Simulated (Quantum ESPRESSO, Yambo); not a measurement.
# TePb (Fm-3m): a self-consistent loop beyond G0W0, cycle by cycle, part 2 of 2

Wanted: G0W0 and self-consistent gaps of TePb (Fm-3m).

Quantum ESPRESSO 7.5 and Yambo 5.3.0; PBE and many-body steps on it, plane waves. Known limits of the many-body steps: not at the basis limit; model gap, bands may invert with spin-orbit coupling; no spin-orbit coupling; coarse k mesh.

So far. Step 4 (G0W0): The gap on the mesh goes from 0.74 eV to 0.87 eV, a correction of +0.13 eV. Step 5 (evGW0, cycle 1): Against G0W0 in Yambo (4×4×4 mesh, 122 bands, screening to 149.7 eV, Godby-Needs plasmon pole), the gap moves by +0.018 eV.

### Step 6. evGW0, cycle 2

Level of this step: evGW0 on PBE, plane waves, norm-conserving pseudopotentials (Yambo).

The corrected levels of the last cycle go back in.

Input file gw3.in:

```
HF_and_locXC
gw0
dyson
ppa
em1d
rim_cut
RandQpts= 1000000
RandGvec= 1 RL
EXXRLvcs= 88 Ry
VXCRLvcs= 352 Ry
Chimod= "HARTREE"
% BndsRnXp
 1 | 122 |
%
NGsBlkXp= 11 Ry
% LongDrXp
 1 | 1 | 1 |
%
% GbndRnge
 1 | 122 |
%
DysSolver= "n"
ExtendOut
PPAPntXp= 27.21138 eV
% QPkrange
 1 | 8 | 19 | 27 |
%
GfnQPdb= "E < ./gw2_fix/ndb.QP"
```

On the command line:

```sh
> OMP_NUM_THREADS=1 mpirun -n 4 yambo -F gw3.in -J gw3,gw1_W -C gw3 > gw3.log
```

The program printed:

```text
 Yambo, version 5.3.0

 [02] CORE Variables Setup
 =========================

  [... cell, symmetries and grids as in the set-up ...]

  [02.05] Energies & Occupations
  ==============================

  [X] === General ===
  [X] Electronic Temperature                        :  0.000000  0.000000 [eV K]
  [X] Bosonic    Temperature                        :  0.000000  0.000000 [eV K]
  [X] Finite Temperature mode                       : no
  [X] El. density                                   :  0.68189E+24 [cm-3]
[...]
Sx RL components                                 :   6423

   QP @ state[ 1 ] K range                          :   1   8
   QP @ state[ 1 ] b range                          :  19  27
   GF energies kind                                 : Perdew, Burke & Ernzerhof(X)+Perdew, Burke & Ernzerhof(C)+ E < ./gw1/ndb.QP + @E Fit+ E < ./gw2_fix/
   GF WF`s kind                                     : Perdew, Burke & Ernzerhof(X)+Perdew, Burke & Ernzerhof(C)
   Xs energies kind                                 : Perdew, Burke & Ernzerhof(X)+Perdew, Burke & Ernzerhof(C)
   Xs WF`s kind                                     : Perdew, Burke & Ernzerhof(X)+Perdew, Burke & Ernzerhof(C)

 [13] Game Over & Game summary
```

Numbers from this step:

| Quantity | Value |
| --- | --- |
| quasiparticle gap on the mesh | 0.8886 eV |
| gap of the density functional on the mesh | 0.7378 eV |
| k of the valence top | 0, 0, -0.5 |
| k of the conduction bottom | 0, 0, -0.5 |
| least direct quasiparticle gap on the computed points | 0.8886 eV |

Against the cycle before, the gap moves by +0.002 eV.

The program's own table gives 0.917 eV, which is too large where the input levels are shifted: this version takes Σc at the unshifted level E₀, yet steps from the shifted one. The value above is the Newton step from E₀, E₀ + Z(Σc + Σx − Vxc), rebuilt from the printed columns.

### Step 7. evGW, cycle 1

This step: evGW on PBE, plane waves, norm-conserving pseudopotentials.

gw4.in, as its differences from gw3.in of step 6:

```diff
@@ -27,2 +27,3 @@
 %
-GfnQPdb= "E < ./gw2_fix/ndb.QP"
+GfnQPdb= "E < ./gw1/ndb.QP"
+XfnQPdb= "E < ./gw1/ndb.QP"
```

On the command line:

```sh
> OMP_NUM_THREADS=1 mpirun -n 4 yambo -F gw4.in -J gw4 -C gw4 > gw4.log
```

The program printed:

```text
 Yambo, version 5.3.0

 [02] CORE Variables Setup
 =========================

  [... cell, symmetries and grids as in the set-up ...]

  [02.05] Energies & Occupations
  ==============================

  [X] === General ===
  [X] Electronic Temperature                        :  0.000000  0.000000 [eV K]
  [X] Bosonic    Temperature                        :  0.000000  0.000000 [eV K]
  [X] Finite Temperature mode                       : no
  [X] El. density                                   :  0.68189E+24 [cm-3]
[...]
Sx RL components                                 :   6423

   QP @ state[ 1 ] K range                          :   1   8
   QP @ state[ 1 ] b range                          :  19  27
   GF energies kind                                 : Perdew, Burke & Ernzerhof(X)+Perdew, Burke & Ernzerhof(C)+ E < ./gw1/ndb.QP + @E Fit
   GF WF`s kind                                     : Perdew, Burke & Ernzerhof(X)+Perdew, Burke & Ernzerhof(C)
   Xs energies kind                                 : Perdew, Burke & Ernzerhof(X)+Perdew, Burke & Ernzerhof(C)
   Xs WF`s kind                                     : Perdew, Burke & Ernzerhof(X)+Perdew, Burke & Ernzerhof(C)

 [15] Game Over & Game summary
```

Numbers from this step:

```
quasiparticle gap on the mesh                         : 0.9195 eV
gap of the density functional on the mesh             : 0.7378 eV
k of the valence top                                  : 0, 0, -0.5
k of the conduction bottom                            : 0, 0, -0.5
least direct quasiparticle gap on the computed points : 0.9195 eV
```

Against G0W0 in Yambo (4×4×4 mesh, 122 bands, screening to 149.7 eV, Godby-Needs plasmon pole), the gap moves by +0.052 eV.

The program's own table gives 0.943 eV, which is too large where the input levels are shifted: this version takes Σc at the unshifted level E₀, yet steps from the shifted one. The value above is the Newton step from E₀, E₀ + Z(Σc + Σx − Vxc), rebuilt from the printed columns.

### Step 8. evGW, cycle 2

gw5.in, as its differences from gw4.in of step 7:

```diff
@@ -27,3 +27,3 @@
 %
-GfnQPdb= "E < ./gw1/ndb.QP"
-XfnQPdb= "E < ./gw1/ndb.QP"
+GfnQPdb= "E < ./gw4_fix/ndb.QP"
+XfnQPdb= "E < ./gw4_fix/ndb.QP"
```

On the command line:

```sh
> OMP_NUM_THREADS=1 mpirun -n 4 yambo -F gw5.in -J gw5 -C gw5 > gw5.log
```

The program printed:

```text
 Yambo, version 5.3.0

 [02] CORE Variables Setup
 =========================

  [... cell, symmetries and grids as in the set-up ...]

  [02.05] Energies & Occupations
  ==============================

  [X] === General ===
  [X] Electronic Temperature                        :  0.000000  0.000000 [eV K]
  [X] Bosonic    Temperature                        :  0.000000  0.000000 [eV K]
  [X] Finite Temperature mode                       : no
  [X] El. density                                   :  0.68189E+24 [cm-3]
[...]
Sx RL components                                 :   6423

   QP @ state[ 1 ] K range                          :   1   8
   QP @ state[ 1 ] b range                          :  19  27
   GF energies kind                                 : Perdew, Burke & Ernzerhof(X)+Perdew, Burke & Ernzerhof(C)+ E < ./gw1/ndb.QP + @E Fit+ E < ./gw4_fix/
   GF WF`s kind                                     : Perdew, Burke & Ernzerhof(X)+Perdew, Burke & Ernzerhof(C)
   Xs energies kind                                 : Perdew, Burke & Ernzerhof(X)+Perdew, Burke & Ernzerhof(C)
   Xs WF`s kind                                     : Perdew, Burke & Ernzerhof(X)+Perdew, Burke & Ernzerhof(C)

 [15] Game Over & Game summary
```

This step gave:

```yaml
quasiparticle_gap_on_the_mesh: 0.9324 eV
gap_of_the_density_functional_on_the_mesh: 0.7378 eV
k_of_the_valence_top: 0, 0, -0.5
k_of_the_conduction_bottom: 0, 0, -0.5
least_direct_quasiparticle_gap_on_the_computed_points: 0.9324 eV
```

Against the cycle before, the gap moves by +0.013 eV.

The program's own table gives 0.966 eV, which is too large where the input levels are shifted: this version takes Σc at the unshifted level E₀, yet steps from the shifted one. The value above is the Newton step from E₀, E₀ + Z(Σc + Σx − Vxc), rebuilt from the printed columns.

### Step 9. evGW, cycle 3

gw6.in, as its differences from gw5.in of step 8:

```diff
@@ -27,3 +27,3 @@
 %
-GfnQPdb= "E < ./gw4_fix/ndb.QP"
-XfnQPdb= "E < ./gw4_fix/ndb.QP"
+GfnQPdb= "E < ./gw5_fix/ndb.QP"
+XfnQPdb= "E < ./gw5_fix/ndb.QP"
```

On the command line:

```sh
> OMP_NUM_THREADS=1 mpirun -n 4 yambo -F gw6.in -J gw6 -C gw6 > gw6.log
```

The program printed:

```text
 Yambo, version 5.3.0

 [02] CORE Variables Setup
 =========================

  [... cell, symmetries and grids as in the set-up ...]

  [02.05] Energies & Occupations
  ==============================

  [X] === General ===
  [X] Electronic Temperature                        :  0.000000  0.000000 [eV K]
  [X] Bosonic    Temperature                        :  0.000000  0.000000 [eV K]
  [X] Finite Temperature mode                       : no
  [X] El. density                                   :  0.68189E+24 [cm-3]
[...]
Sx RL components                                 :   6423

   QP @ state[ 1 ] K range                          :   1   8
   QP @ state[ 1 ] b range                          :  19  27
   GF energies kind                                 : Perdew, Burke & Ernzerhof(X)+Perdew, Burke & Ernzerhof(C)+ E < ./gw1/ndb.QP + @E Fit+ E < ./gw4_fix/
   GF WF`s kind                                     : Perdew, Burke & Ernzerhof(X)+Perdew, Burke & Ernzerhof(C)
   Xs energies kind                                 : Perdew, Burke & Ernzerhof(X)+Perdew, Burke & Ernzerhof(C)
   Xs WF`s kind                                     : Perdew, Burke & Ernzerhof(X)+Perdew, Burke & Ernzerhof(C)

 [15] Game Over & Game summary
```

This step gave:

- quasiparticle gap on the mesh: 0.9358 eV
- gap of the density functional on the mesh: 0.7378 eV
- k of the valence top: 0, 0, -0.5
- k of the conduction bottom: 0, 0, -0.5
- least direct quasiparticle gap on the computed points: 0.9358 eV

Against the cycle before, the gap moves by +0.003 eV.

The program's own table gives 0.971 eV, which is too large where the input levels are shifted: this version takes Σc at the unshifted level E₀, yet steps from the shifted one. The value above is the Newton step from E₀, E₀ + Z(Σc + Σx − Vxc), rebuilt from the printed columns.

### Step 10. The runs together

```csv
run,mesh,bands,screening cutoff (eV),DFT gap (eV),gap on the mesh (eV),direct (eV)
G0W0,4×4×4,122,149.7,0.738,0.868,0.868
"evGW0, cycle 1",4×4×4,122,149.7,0.738,0.886,0.886
"evGW0, cycle 2",4×4×4,122,149.7,0.738,0.889,0.889
"evGW, cycle 1",4×4×4,122,149.7,0.738,0.919,0.919
"evGW, cycle 2",4×4×4,122,149.7,0.738,0.932,0.932
"evGW, cycle 3",4×4×4,122,149.7,0.738,0.936,0.936
```

### Step 11. Outcome

| Quantity | Value |
| --- | --- |
| G0W0 | 0.868 eV |
| evGW0, cycle 1 | 0.886 eV |
| evGW0, cycle 2 | 0.889 eV |
| evGW, cycle 1 | 0.919 eV |
| evGW, cycle 2 | 0.932 eV |
| evGW, cycle 3 | 0.936 eV |
| known limits | not at the basis limit; model gap, bands may invert with spin-orbit coupling; no spin-orbit coupling; coarse k mesh |

What this shows: evGW0 ends at 0.89 eV, +0.02 eV from G0W0, after 2 cycles; the last moved the gap by 0.002 eV. evGW ends at 0.94 eV, +0.07 eV from G0W0, after 3 cycles; the last moved the gap by 0.003 eV. Against experiment, by evGW, cycle 3: the direct gap of 0.94 eV lies +0.75 eV from the measured 0.19 eV (direct, 4 K, quoted 2017); the direct gap of 0.94 eV lies +0.62 eV from the measured 0.32 eV (direct, 300 K, quoted 2017); the gap of 0.94 eV lies +0.57 eV from the measured 0.37 eV (transport, 2015). An exciton line or allowed optical edge lies below the quasiparticle gap by the binding energy; a forbidden edge can push the onset above it. These are gaps on the mesh, at modest bands and cutoff. The calculation has static nuclei and no excitons; a measured gap holds zero-point and thermal motion, which in such lone-pair compounds can raise it as well as lower it. With atoms this heavy the missing spin-orbit coupling can matter too. Bands and cutoff are finite, so the gap is not at the basis limit. The miss can reach some tenths of an eV and take either sign; the mesh is an error of its own. The 4×4×4 mesh is coarse for this cell, which bears on the long-range parts of exchange and screening. Where an edge is built on 6p states of lead, bismuth or thallium, scalar-relativistic gaps usually stand too wide, by a few tenths to over one eV. With atoms this heavy and so narrow a gap, spin-orbit coupling can invert the bands. These scalar-relativistic gaps are then model values, not to be set against experiment, and a spin-orbit change taken from DFT can't simply be added.

[Paths, hosts, dates, memory and timing lines, banners, echoed tables and standing remarks are left out of the program output.]

[Logs are printed without paths, hosts, clocks, repeated set-up lines and the standing remarks that a program may print on its own settings, such as how far it seeks lower states.]

[Runs of the session that timed out or met a known fault of the program may be left out.]

[Hosts, paths, dates, database ids (printed as entryN), source tags and the programs' standing remarks are cut or masked in the printed files.]
